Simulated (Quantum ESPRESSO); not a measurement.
# Angle-resolved view of monolayer T-CdCl2, strain +2 %

How far below the vacuum do the levels of monolayer T-CdCl2, strain +2 % lie, and where along the normal do they sit? Spin–orbit coupling is left out of the bands unless a step names it.

Program: Quantum ESPRESSO 7.5. Level of theory: DFT, PBEsol, plane waves, ultrasoft GBRV pseudopotentials, scalar-relativistic. Results are calculated unless marked as measured.

## (1) The starting structure

The cell holds 3 atoms: 2 Cl and 1 Cd. Cell: a = 3.927 Å, b = 3.927 Å, c = 17.910 Å, α = 90.0°, β = 90.0°, γ = 120.0°. It derives from CdCl2. How the cell was made: sheets cut from a layered crystal; 1 sheet; biaxial strain (%): 2. Regions: L1, 1 atom (1 Cl); L2, 1 atom (1 Cd); L3, 1 atom (1 Cl). Vacuum lies along c.

## (2) Relaxation

Levels and vacuum steps follow bond lengths, so the atoms are relaxed first. A dispersion term is on.

The input, relax.in:

```
&control
  calculation = 'relax'
  prefix = 'pes'
  outdir = './tmp'
  pseudo_dir = './pp'
  tprnfor = .true.
  nstep = 45
  forc_conv_thr = 0.00117
/
&system
  ibrav = 0
  nat = 3
  ntyp = 2
  ecutwfc = 40.0
  ecutrho = 200.0
  occupations = 'smearing'
  nbnd = 21
  smearing = 'fd'
  degauss = 0.00147
  vdw_corr = 'dft-d3'
  dftd3_version = 4
/
&electrons
  conv_thr = 1.8e-08
  mixing_beta = 0.3
  electron_maxstep = 120
  mixing_mode = 'local-TF'
/
&ions
/
ATOMIC_SPECIES
Cl 35.4500 cl_pbesol_v1.4.uspp.F.UPF
Cd 112.4140 cd_pbesol_v1.uspp.F.UPF
CELL_PARAMETERS angstrom
 3.927000000 0.000000000 0.000000000
 -1.963500000 3.400881761 0.000000000
 0.000000000 0.000000000 17.910000000
ATOMIC_POSITIONS crystal
Cl 0.333333333 0.666666667 0.581239531
Cd 0.666666667 0.333333333 0.500000000
Cl 0.000000000 0.000000000 0.418760469
K_POINTS automatic
6 6 1 0 0 0
```

Run with:

```sh
OMP_NUM_THREADS=1 mpirun -n 4 pw.x -nk 4 -in relax.in > relax.out
```

The log of the run:

```text
Program PWSCF v.7.5 starts

     This program is part of the open-source Quantum ESPRESSO suite
     for quantum simulation of materials; please cite
         "P. Giannozzi et al., J. Phys.:Condens. Matter 21 395502 (2009);
         "P. Giannozzi et al., J. Phys.:Condens. Matter 29 465901 (2017);
         "P. Giannozzi et al., J. Chem. Phys. 152 154105 (2020);
          URL
     in publications or presentations arising from this work. More details at

     Parallel version (MPI & OpenMP), running on       4 processor cores
     Number of MPI processes:                 4
     Threads/MPI process:                     1

     MPI processes distributed on     1 nodes
     54352 MiB available memory on the printing compute node when the environment starts

     Current dimensions of program PWSCF are:
     Max number of different atomic species (ntypx) = 10
     Max number of k-points (npk) =  40000
     Max angular momentum in pseudopotentials (lmaxx) =  4
     Message from routine setup:
     using ibrav=0 with symmetry is DISCOURAGED, use correct ibrav instead

     K-points division:     npool     =       4
     Subspace diagonalization in iterative solution of the eigenvalue problem:
     a serial algorithm will be used

     G-vector sticks info
     --------------------
     sticks:   dense  smooth     PW     G-vecs:    dense   smooth      PW
     Sum         757     595    187                77049    55079    8913

     Using Slab Decomposition

     bravais-lattice index     =            0
     lattice parameter (alat)  =       7.4210  a.u.
     unit-cell volume          =    1614.1527 (a.u.)^3
     number of atoms/cell      =            3
     number of atomic types    =            2
     number of electrons       =        26.00
     number of Kohn-Sham states=           21
     kinetic-energy cutoff     =      40.0000  Ry
     charge density cutoff     =     200.0000  Ry
     scf convergence threshold =      1.8E-08
     mixing beta               =       0.3000
     number of iterations used =            8  local-TF  mixing
     energy convergence thresh.=      1.0E-04
     force convergence thresh. =      1.2E-03
     Exchange-correlation= SLA  PW   PSX  PSC
                           (   1   4  10   8   0   0   0)
     nstep                     =           45

     celldm(1)=   7.420954  celldm(2)=   0.000000  celldm(3)=   0.000000
     celldm(4)=   0.000000  celldm(5)=   0.000000  celldm(6)=   0.000000

     crystal axes: (cart. coord. in units of alat)
               a(1) = (   1.000000   0.000000   0.000000 )
               a(2) = (  -0.500000   0.866025   0.000000 )
               a(3) = (   0.000000   0.000000   4.560733 )

     reciprocal axes: (cart. coord. in units 2 pi/alat)
               b(1) = (  1.000000  0.577350 -0.000000 )
               b(2) = (  0.000000  1.154701  0.000000 )
               b(3) = (  0.000000 -0.000000  0.219263 )

     PseudoPot. # 1 for Cl read from file:
     ./pp/cl_pbesol_v1.4.uspp.F.UPF
     Pseudo is Ultrasoft + core correction, Zval =  7.0
     Generated by new atomic code, or converted to UPF format
     Using radial grid of  909 points,  6 beta functions with:
                l(1) =   0
                l(2) =   0
                l(3) =   1
                l(4) =   1
                l(5) =   2
                l(6) =   2
     Q(r) pseudized with  8 coefficients,  rinner =    1.300   1.300   1.300
                                                       1.300   1.300

     PseudoPot. # 2 for Cd read from file:
     ./pp/cd_pbesol_v1.uspp.F.UPF
     Pseudo is Ultrasoft + core correction, Zval = 12.0
     Generated by new atomic code, or converted to UPF format
     Using radial grid of  889 points,  6 beta functions with:
                l(1) =   0
                l(2) =   0
                l(3) =   1
                l(4) =   1
                l(5) =   2
                l(6) =   2
     Q(r) pseudized with  6 coefficients,  rinner =    1.000   1.000   1.000
                                                       1.000   1.000

     atomic species   valence    mass     pseudopotential
     Cl                7.00    35.45000     Cl( 1.00)
     Cd               12.00   112.41400     Cd( 1.00)

     12 Sym. Ops., with inversion, found ( 6 have fractional translation)

   Cartesian axes

     site n.     atom                  positions (alat units)
         1        Cl     tau(   1) = (  -0.0000000   0.5773503   2.6508785  )
         2        Cd     tau(   2) = (   0.5000000   0.2886751   2.2803667  )
         3        Cl     tau(   3) = (   0.0000000   0.0000000   1.9098549  )

     --------------------------------------------
     DFT-D3 Dispersion Correction (3-body terms):
     --------------------------------------------
       Reference C6 values for interpolation:

         atom   Coordination number   C6
         Cl         0.000           184.69
         Cl         0.997           180.80
         Cd         0.000           936.38
         Cd         1.954           526.90

       Values used:

         atom   Coordination number  R0_AB[au]  C6      C8
         Cl         2.562            2.933    180.80   7543.49
         Cd         5.397            3.271    526.90  49267.81
         Cl         2.562            2.933    180.80   7543.49

         Molecular C6 ( Ry / a.u.^6 ) =      2468.21

     number of k points=     7  Fermi-Dirac smearing, width (Ry)=  0.0015
                       cart. coord. in units 2pi/alat
        k(    1) = (   0.0000000   0.0000000   0.0000000), wk =   0.0555556
        k(    2) = (   0.0000000   0.1924501   0.0000000), wk =   0.3333333
        k(    3) = (   0.0000000   0.3849002   0.0000000), wk =   0.3333333
        k(    4) = (   0.0000000  -0.5773503   0.0000000), wk =   0.1666667
        k(    5) = (   0.1666667   0.2886751   0.0000000), wk =   0.3333333
        k(    6) = (   0.1666667   0.4811252   0.0000000), wk =   0.6666667
        k(    7) = (   0.3333333   0.5773503   0.0000000), wk =   0.1111111

     Dense  grid:    77049 G-vectors     FFT dimensions: (  36,  36, 160)

     Smooth grid:    55079 G-vectors     FFT dimensions: (  30,  30, 144)

     Estimated max dynamical RAM per process >     119.48 MB

     Estimated total dynamical RAM >     421.49 MB

     Check: negative core charge=   -0.000001

     Initial potential from superposition of free atoms

     starting charge      25.4999, renormalised to      26.0000

     negative rho (up, down):  5.325E-02 0.000E+00
     Starting wfcs are   17 randomized atomic wfcs +    4 random wfcs

     total cpu time spent up to now is        0.9 secs

[...]
hartree contribution      =     335.04721537 Ry
     xc contribution           =     -57.75689768 Ry
     ewald contribution        =     192.86866050 Ry
     DFT-D3 Dispersion         =      -0.02710089 Ry

     convergence has been achieved in  10 iterations

[...]
Forces acting on atoms (cartesian axes, Ry/au):

     atom    1 type  1   force =     0.00000000    0.00000000    0.00020452
     atom    2 type  2   force =     0.00000000    0.00000000    0.00000000
     atom    3 type  1   force =     0.00000000    0.00000000   -0.00020452

     Total force =     0.000289     Total SCF correction =     0.000029
     Energy error            =      2.9E-04 Ry
     Gradient error          =      2.0E-04 Ry/Bohr

     number of scf cycles    =   6
     number of bfgs steps    =   5

     energy             old  =    -181.1541782226 Ry
     energy             new  =    -181.1544700859 Ry

     CASE: energy            _new < energy            _old

     new trust radius        =       0.0017945727 bohr
     new conv_thr            =       0.0000000002 Ry

ATOMIC_POSITIONS (crystal)
Cl               0.3333333330        0.6666666670        0.5765672133
Cd               0.6666666670        0.3333333330        0.5000000000
Cl               0.0000000000        0.0000000000        0.4234327867

     XML data file
     NEW-OLD atomic charge density approx. for the potential

     Check: negative core charge=   -0.000001

[...]
total cpu time spent up to now is       71.8 secs

     per-process dynamical memory:    66.7 Mb

     Self-consistent Calculation

     iteration #  1     ecut=    40.00 Ry     beta= 0.30
     Davidson diagonalization with overlap
     ethr =  1.00E-06,  avg # of iterations =  2.0

     Threshold (ethr) on eigenvalues was too large:
     Diagonalizing with lowered threshold

     Davidson diagonalization with overlap
     ethr =  1.45E-09,  avg # of iterations =  5.1

     negative rho (up, down):  5.018E-02 0.000E+00

     total cpu time spent up to now is       73.7 secs

     total energy              =    -181.15447043 Ry
     estimated scf accuracy    <       0.00000008 Ry

     iteration #  2     ecut=    40.00 Ry     beta= 0.30
     Davidson diagonalization with overlap
     ethr =  2.99E-10,  avg # of iterations =  1.0

     negative rho (up, down):  5.018E-02 0.000E+00

     total cpu time spent up to now is       74.8 secs

     total energy              =    -181.15447040 Ry
     estimated scf accuracy    <       0.00000005 Ry

     iteration #  3     ecut=    40.00 Ry     beta= 0.30
     Davidson diagonalization with overlap
     ethr =  2.00E-10,  avg # of iterations =  2.0

     negative rho (up, down):  5.018E-02 0.000E+00

     total cpu time spent up to now is       76.0 secs

     total energy              =    -181.15447041 Ry
     estimated scf accuracy    <          2.7E-09 Ry

     iteration #  4     ecut=    40.00 Ry     beta= 0.30
     Davidson diagonalization with overlap
     ethr =  1.04E-11,  avg # of iterations =  4.0

     negative rho (up, down):  5.018E-02 0.000E+00

     total cpu time spent up to now is       77.1 secs

     total energy              =    -181.15447040 Ry
     estimated scf accuracy    <          1.6E-09 Ry

     iteration #  5     ecut=    40.00 Ry     beta= 0.30
     Davidson diagonalization with overlap
     ethr =  6.08E-12,  avg # of iterations =  1.9

     negative rho (up, down):  5.018E-02 0.000E+00

     total cpu time spent up to now is       78.2 secs

     total energy              =    -181.15447040 Ry
     estimated scf accuracy    <          4.4E-10 Ry

     iteration #  6     ecut=    40.00 Ry     beta= 0.30
     Davidson diagonalization with overlap
     ethr =  1.71E-12,  avg # of iterations =  1.6

     negative rho (up, down):  5.018E-02 0.000E+00

     total cpu time spent up to now is       79.3 secs

     total energy              =    -181.15447040 Ry
     estimated scf accuracy    <          2.6E-10 Ry

     iteration #  7     ecut=    40.00 Ry     beta= 0.30
     Davidson diagonalization with overlap
     ethr =  9.91E-13,  avg # of iterations =  1.4

     negative rho (up, down):  5.018E-02 0.000E+00

     total cpu time spent up to now is       80.1 secs

     End of self-consistent calculation

          k = 0.0000 0.0000 0.0000 (  6939 PWs)   bands (ev):

[...]
3.1134   3.9329   4.3264   4.3264   4.9892

          k = 0.0000 0.1925 0.0000 (  6939 PWs)   bands (ev):

[...]
3.4381   3.6344   4.5319   4.7342   5.2169

          k = 0.0000 0.3849 0.0000 (  6921 PWs)   bands (ev):

[...]
4.3176   4.6299   5.2219   5.2539   5.3556

          k = 0.0000-0.5774 0.0000 (  6868 PWs)   bands (ev):

   -17.5599 -17.5532 -10.8430 -10.7647 -10.5080 -10.4023 -10.3428  -7.8226
    -7.1245  -6.1219  -5.6905  -4.6961  -4.6212   0.1934   2.4596   4.8064
     5.1285   5.2575   5.5397   5.7065   6.0729

          k = 0.1667 0.2887 0.0000 (  6903 PWs)   bands (ev):

   -17.8047 -17.4770 -10.8478 -10.7205 -10.6043 -10.5508 -10.4825  -7.4775
    -6.2605  -6.0761  -5.3019  -4.8605  -4.7652   0.4129   3.0581   3.1135
     4.0759   4.0949   4.9972   5.0305   5.5510

          k = 0.1667 0.4811 0.0000 (  6878 PWs)   bands (ev):

   -17.6061 -17.5075 -10.7915 -10.6893 -10.5206 -10.4639 -10.4142  -7.7949
    -6.8553  -6.3404  -5.7518  -4.8372  -4.6725   0.5304   3.1396   4.3709
     4.8977   5.0982   5.3891   5.6348   5.8596

          k = 0.3333 0.5774 0.0000 (  6876 PWs)   bands (ev):

   -17.5277 -17.5277 -10.6613 -10.6613 -10.4928 -10.4928 -10.4704  -7.8778
    -6.6170  -6.6170  -6.2029  -4.7762  -4.7762   0.7741   4.2047   4.2047
     4.7845   5.4395   5.7524   5.7524   6.8097

     the Fermi energy is    -2.4736 ev

!    total energy              =    -181.15447042 Ry
     estimated scf accuracy    <          8.4E-11 Ry
     smearing contrib. (-TS)   =       0.00000000 Ry
     internal energy E=F+TS    =    -181.15447042 Ry

     The total energy is F=E-TS. E is the sum of the following terms:
     one-electron contribution =    -651.11945799 Ry
     hartree contribution      =     334.96345393 Ry
     xc contribution           =     -57.75628226 Ry
     ewald contribution        =     192.78491319 Ry
     DFT-D3 Dispersion         =      -0.02709729 Ry

     convergence has been achieved in   7 iterations

     negative rho (up, down):  5.018E-02 0.000E+00

     Forces acting on atoms (cartesian axes, Ry/au):

     atom    1 type  1   force =     0.00000000    0.00000000   -0.00000997
     atom    2 type  2   force =     0.00000000    0.00000000    0.00000000
     atom    3 type  1   force =     0.00000000   -0.00000000    0.00000997

     Total force =     0.000014     Total SCF correction =     0.000011
     SCF correction compared to forces is large: reduce conv_thr to get better values
     Energy error            =      3.3E-07 Ry
     Gradient error          =      1.0E-05 Ry/Bohr

     bfgs converged in   7 scf cycles and   6 bfgs steps
     (criteria: energy <  1.0E-04 Ry, force <  1.2E-03 Ry/Bohr)

     End of BFGS Geometry Optimization

     Final energy             =    -181.1544704159 Ry

     File ./tmp/pes.bfgs deleted, as requested
Begin final coordinates

ATOMIC_POSITIONS (crystal)
Cl               0.3333333330        0.6666666670        0.5765672133
Cd               0.6666666670        0.3333333330        0.5000000000
Cl               0.0000000000        0.0000000000        0.4234327867
End final coordinates

     XML data file, charge density, pseudopotentials, collected wavefunctions

     Called by init_run:

     Called by electrons:

     Called by c_bands:

     Called by *egterg:

     Called by h_psi:
                                        0.00s GPU  (     508 calls)

     General routines

     Parallel routines

=------------------------------------------------------------------------------=
   JOB DONE.
=------------------------------------------------------------------------------=
```

The job ended after 81 s (4 MPI ranks of Arm Neoverse V1, shared host).

Relaxation path:

| step | energy less that of the first step (eV) | largest force (eV/Å) |
| --- | --- | --- |
| 1 | 0.0000 | 0.4449 |
| 2 | -0.0077 | 0.3993 |
| 3 | -0.0152 | 0.3475 |
| 4 | -0.0246 | 0.2689 |
| 5 | -0.0340 | 0.1477 |
| 6 | -0.0380 | 0.0053 |
| 7 | -0.0380 | 0.0003 |

The atoms that moved most (Å):

| atom | dx | dy | dz | length |
| --- | --- | --- | --- | --- |
| Cl1 | 0.000 | 0.000 | -0.084 | 0.084 |
| Cl3 | 0.000 | 0.000 | 0.084 | 0.084 |

The relaxed structure:

```cif
data_structure
_symmetry_space_group_name_H-M 'P 1'
_symmetry_Int_Tables_number 1
_cell_length_a 3.9270
_cell_length_b 3.9270
_cell_length_c 17.9100
_cell_angle_alpha 90.000
_cell_angle_beta 90.000
_cell_angle_gamma 120.000
_cell_volume 239.19
loop_
_atom_site_label
_atom_site_type_symbol
_atom_site_fract_x
_atom_site_fract_y
_atom_site_fract_z
_atom_site_occupancy
Cl1 Cl 0.33333 0.66667 0.57657 1
Cd2 Cd 0.66667 0.33333 0.50000 1
Cl3 Cl 0.00000 0.00000 0.42343 1
```

This step gave:

```yaml
free_energy: -2464.7321 eV
fermi_energy: -2.474 eV
gap_on_the_k_mesh: 3.871 eV
```

The relaxation ends 13 meV an atom lower, with a largest force of 2.6e-4 eV/Å.

(Continued in part 2 of 3.)

[Logs are printed without paths, hosts, clocks, repeated set-up lines and the standing remarks that a program may print on its own settings, such as how far it seeks lower states.]

[Hosts, paths, dates, database ids (printed as entryN), source tags and the programs' standing remarks are cut or masked in the printed files.]

[Maps of the electrostatic potential energy from the unnamed code leave out the sawtooth potential of an applied field or a dipole correction, so their vacuum need not be flat; work functions include it.]
